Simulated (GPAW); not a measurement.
# Calculated records

```cif
data_cui
_symmetry_space_group_name_H-M 'F-43m'
_symmetry_Int_Tables_number 216
_cell_length_a 6.0630
_cell_length_b 6.0630
_cell_length_c 6.0630
_cell_angle_alpha 90.000
_cell_angle_beta 90.000
_cell_angle_gamma 90.000
_cell_volume 222.88
loop_
_atom_site_label
_atom_site_type_symbol
_atom_site_symmetry_multiplicity
_atom_site_Wyckoff_symbol
_atom_site_fract_x
_atom_site_fract_y
_atom_site_fract_z
_atom_site_occupancy
I1 I 4 a 0.00000 0.00000 0.00000 1
Cu1 Cu 4 c 0.25000 0.25000 0.25000 1
_calc_subject 'Dielectric function and optical constants of CuI (Marshite)'
_calc_method 'DFT, PBE, plane-wave PAW (GPAW data sets), scalar-relativistic, RPA, optical limit'
_calc_program 'GPAW 26.7.0'
_calc_settings 'response mesh 10×10×10, line width 0.15 eV, local field cutoff 50 eV, cutoff 500 eV, RPA kernel'
_calc_cost '1 run, 18 s in all on 1 thread of Arm Neoverse N1, shared host (the runs of this entry)'
_calc_notes 'The database entry behind the starting cell differs from later determinations by our own check (about 0.15 % long (mineral sample)). In this version of GPAW the matrix elements of the optical limit are incomplete, which can lower ε − 1 by up to a tenth where first-row anions or d states rule, and shift it by more in d metals. Excitons and phonon-assisted transitions are missing; PBE gaps are as a rule too small, which pulls the onset down and ε∞ up. Distinct maxima of Im ε, read by a parabola through the highest points, lie at 4.64 eV (6.9), 6.27 eV (6.1), 6.91 eV (7.3) and 7.32 eV (7.5). Spin-orbit coupling is left out although heavy atoms are present.'
_calc_electronic_dielectric_constant_eps_infinity_mean_over_x_y_and_z_by_symmetry_where_fewer_were_run_rpa '6.08'
_calc_main_peak_of_im_epsilon_first_axis '7.32 eV'
```

[Machine, clock and banner lines and Python warnings are left out of the logs.]

[Logs are printed without paths, hosts, clocks, repeated set-up lines and the standing remarks that a program may print on its own settings, such as how far it seeks lower states.]

[Hosts, paths, dates, database ids (printed as entryN), source tags and the programs' standing remarks are cut or masked in the printed files.]
